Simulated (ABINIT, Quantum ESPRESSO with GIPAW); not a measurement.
# The ¹⁹F magnetic shielding of LiF from the orbital moment induced by a nuclear dipole

Lithium fluoride forms on the electrodes of lithium batteries, where ¹⁹F NMR helps to identify it. The resonance depends on the shielding $\sigma$, the fraction of the applied field that the electrons cancel at the nucleus. It can be computed without applying a field at all: a magnetic dipole is placed on the fluorine nucleus, and the orbital moment taken up by the electrons is evaluated. Why does this give the shielding, and does the number agree with a calculation that does apply the field?

The crystal has the rocksalt structure. Starting structures of one or more of the runs came from the Crystallography Open Database. The shielding terms below are computed values.

| quantity | symbol | value | unit | origin |
| --- | --- | --- | --- | --- |
| Berry-phase term, conduction-conduction part, as shielding along the dipole | $t_1$ | 355.29 | ppm | computed [1] |
| Berry-phase term, first valence-valence part, as shielding along the dipole | $t_2$ | 190.38 | ppm | computed [1] |
| second valence-valence part, as shielding along the dipole | $t_3$ | −6.587 | ppm | computed [1] |
| non-local term, as shielding along the dipole | $t_4$ | −157.72 | ppm | computed [1] |
| on-site angular momentum term, as shielding along the dipole | $t_5$ | −376.93 | ppm | computed [1] |
| on-site diamagnetic term, as shielding along the dipole | $t_6$ | 50.966 | ppm | computed [1] |
| core (Lamb) term, as shielding along the dipole | $t_7$ | 306.42 | ppm | computed [1] |
| g factor of ¹⁹F | $g_N$ | 5.2577 | – | tabulated nuclear g factor |
| magnetic field | $B_0$ | 14.1 | T | chosen condition |

[1] Computed: ABINIT, PBE, k mesh 5×5×5 with four shifts, PAW, orbital magnetisation with a nuclear dipole, non-relativistic dipole terms.

Constants: $h$ = 6.6261×10⁻³⁴ J s; $\mu_N$ = 5.0508×10⁻²⁷ J/T.

## Student's solution (contains an error)

The electrons answer the dipole $m$ with a moment $-\sigma m$, so each term of the computed moment can be written as a shielding. The first four terms add to $381.4$ ppm, the two on-site terms to $-326.0$ ppm, and the core gives $306.42$ ppm:

$$\sigma = 381.4 - 326.0 + 306.42 = 361.82\ \text{ppm}.$$

In a field of 14.1 T the electrons therefore produce at the nucleus

$$B_{ind} = \sigma B_0 = 361.82\times10^{-6}\times 14.1\ \text{T} = 5.10\ \text{mT}.$$

The resonance is lowered by $\sigma$ times the frequency of the bare nucleus, which is 204 kHz.

## The induced field opposes the applied one

The shielding is right, but the induced field has lost its sign. The last two lines of the solution contradict each other: a field of $+5.10$ mT would add to the applied field and raise the resonance, yet the student finds it lowered.

Lenz's rule gives the same warning. The core term, which is most of the total, comes from a purely diamagnetic current, and such a current opposes the applied field. Valence electrons can also contribute with the other sign, so the rule alone does not settle every case. The definition of $\sigma$ does: a positive total means an opposing field.

## One energy, two derivatives

For a weak field $\mathbf B$ and a small nuclear moment $\mathbf m$, the part of the energy linear in each is

$$E = -\,\mathbf m\cdot(1-\sigma)\cdot\mathbf B .$$

The 1 belongs to the bare nucleus, and $\sigma$ holds the response of the electrons. Differentiating with respect to the nuclear moment gives the field at the nucleus:

$$-\frac{\partial E}{\partial \mathbf m} = \mathbf B-\sigma\mathbf B
\quad\Rightarrow\quad \mathbf B_{ind}=-\sigma\mathbf B .$$

This is the direct view, and the minus sign missing above stands here. Differentiating with respect to the field gives the total moment:

$$-\frac{\partial E}{\partial \mathbf B} = \mathbf m-\sigma^{T}\mathbf m
\quad\Rightarrow\quad \mathbf M_{orb}=-\sigma^{T}\mathbf m .$$

This is the converse view, and it can be evaluated at zero field. Since the order of differentiation does not matter, both views contain the same tensor:

$$\sigma_{\alpha\beta} = -\frac{\partial B_{ind,\alpha}}{\partial B_\beta} = -\frac{\partial M_{orb,\beta}}{\partial m_\alpha}.$$

Three dipole directions give the whole tensor for one nucleus, whereas three field directions give the tensors of all nuclei. At the cubic fluorine site the tensor is a single number, so one dipole direction is enough.

## The orbital moment of a crystal

In a periodic solid the moment cannot be found by averaging $\mathbf r\times\mathbf v$ over Bloch states, because $\mathbf r$ is unbounded. The modern theory of orbital magnetisation replaces it by derivatives in $k$ space. For a cell of volume $\Omega$, with $e>0$ and the sum over occupied spin states,

$$\mathbf M_{orb}=\frac{e\,\Omega}{2\hbar}\,\mathrm{Im}\sum_n\int\!\frac{d^3k}{(2\pi)^3}\,
\langle\partial_{\mathbf k}u_{n\mathbf k}|\times(H_{\mathbf k}+\varepsilon_{n\mathbf k}-2\mu)|\partial_{\mathbf k}u_{n\mathbf k}\rangle .$$

The term in $\mu$ is proportional to the Chern numbers. These vanish in LiF without the dipole, by time-reversal symmetry, and a small dipole cannot change an integer without closing the wide gap. The result therefore does not depend on where $\mu$ lies in the gap.

The projector augmented-wave method splits this moment into Berry-phase, non-local and on-site terms. The frozen core is added separately.

The dipole is repeated in every cell. To first order the contributions of the dipoles simply add, so the moment per cell equals the response of the whole crystal to one dipole. Convergence with the $k$ mesh then takes the place of convergence with the size of a supercell.

## The sum and its sign

The Berry-phase and non-local terms give

$$\sigma_{it}=t_1+t_2+t_3+t_4=355.29+190.38-6.587-157.72=381.4\ \text{ppm},$$

and the on-site valence terms give

$$\sigma_{on}=t_5+t_6=-376.93+50.966=-326.0\ \text{ppm}.$$

The valence shielding is their sum,

$$\sigma_{val}=381.4-326.0=55.40\ \text{ppm},$$

and with the core term

$$\sigma=\sigma_{val}+t_7=55.40+306.42=361.82\ \text{ppm}.$$

The induced field, with its sign, is

$$B_{ind}=-\sigma B_0=-361.82\times10^{-6}\times14.1\ \text{T}=-5.10\ \text{mT}.$$

The bare nucleus would resonate at

$$\frac{g_N\mu_N B_0}{h}=\frac{5.2577\times5.0508\times10^{-27}\times14.1}{6.6261\times10^{-34}}\ \text{Hz}=5.651\times10^{8}\ \text{Hz},$$

so the lowering is

$$\Delta\nu=5.651\times10^{8}\ \text{Hz}\times361.82\times10^{-6}=204\ \text{kHz}.$$

The valence result is a small remainder of large terms:

$$R=\left|\frac{t_5}{\sigma_{val}}\right|=\frac{376.93}{55.40}=6.8 .$$

An uncompensated error of one per cent in $t_5$ would thus change the valence shielding by about seven per cent. The separate terms depend on the gauge and on the atomic dataset, so none of them should be interpreted alone or exchanged with a term from another run.

| step | symbol | value | unit |
| --- | --- | --- | --- |
| sum of the itinerant (Berry-phase and non-local) terms | $\sigma_{it}$ | 381.4 | ppm |
| on-site valence terms | $\sigma_{on}$ | −326.0 | ppm |
| valence shielding | $\sigma_{val}$ | 55.40 | ppm |
| total shielding along the dipole | $\sigma$ | 361.82 | ppm |
| induced field at the nucleus | $B_{ind}$ | −5.10 | mT |
| lowering of the resonance against the bare nucleus | $\Delta\nu$ | 204 | kHz |
| largest single valence term over the valence sum, a measure of cancellation | $R$ | 6.8 | – |

## Dipole against field

The reference is a linear-response calculation with the same functional, PBE, in which the external field is the perturbation.

| quantity | by hand | reference | unit | hand value less reference |
| --- | --- | --- | --- | --- |
| total shielding along the dipole | 361.82 | 361.86 (a) | ppm | −0.040 (−0.0 %) |
| core term | 306.42 | 306.42 (b) | ppm | 0 (+0.0 %) |
| valence shielding | 55.40 | 55.44 (c) | ppm | −0.040 |

(a) Full calculation: Quantum ESPRESSO with GIPAW, PBE, k mesh 11×11×11, GIPAW linear response, without the macroscopic shape term, scalar-relativistic, positions as given in the measured cell.

(b) Full calculation: Quantum ESPRESSO with GIPAW, PBE, k mesh 11×11×11, GIPAW linear response, without the macroscopic shape term, scalar-relativistic, positions as given in the measured cell, core part.

(c) Full calculation: Quantum ESPRESSO with GIPAW, PBE, k mesh 11×11×11, GIPAW linear response, without the macroscopic shape term, scalar-relativistic, positions as given in the measured cell, total less core part.

The core terms are equal, so the valence parts are compared like for like, and they carry the real test. Their difference of 0.04 ppm is less than a thousandth of the valence shielding. The two methods agree. With different datasets, cutoffs and $k$ meshes, a difference of some tenths of a ppm would have been no surprise, so the closeness in the last digit is partly chance.

The agreement confirms the equality of the two derivatives and its implementation for a light, closed-shell ion. It does not test PBE, whose error both numbers share. Both also omit the uniform part of the induced field, which depends on the shape of the sample; the induced field and frequency shift worked above omit it too.

Heavy atoms would be a harder case, because their paramagnetic part is most sensitive to the completeness of the partial waves near the nucleus. In a metal the argument that removes $\mu$ fails, and unpaired spins would add a hyperfine field that the orbital moment does not contain.

## The same law at the lithium nucleus

Moving the dipole to lithium gives the lithium shielding of the same crystal. The direct calculation treats the lithium 1s electrons as valence electrons, so no frozen-core term enters, and it gives roughly 81 ppm. A converse calculation set up in the same way would have to reproduce the strong diamagnetic current close to the nucleus without the help of a separate core term.

Measured cost of this study's runs, whether or not they are used above (PBE, LiF, 2 atoms), on shared hosts:

| program | run | k-mesh | cutoff | hardware | wall time |
| --- | --- | --- | --- | --- | --- |
| Quantum ESPRESSO | SCF | 11×11×11 | 55 Ry | 4 MPI ranks of Intel Xeon at 2.70GHz | 6.2 s |
| Quantum ESPRESSO's gipaw.x | NMR shieldings | 11×11×11 | 55 Ry | 4 MPI ranks of Intel Xeon at 2.70GHz | 44 s |

Each time is that of one step. Some steps read the files of earlier runs, which need not all be listed here.

[This study's Quantum ESPRESSO runs used a patched development version (8.0dev).]
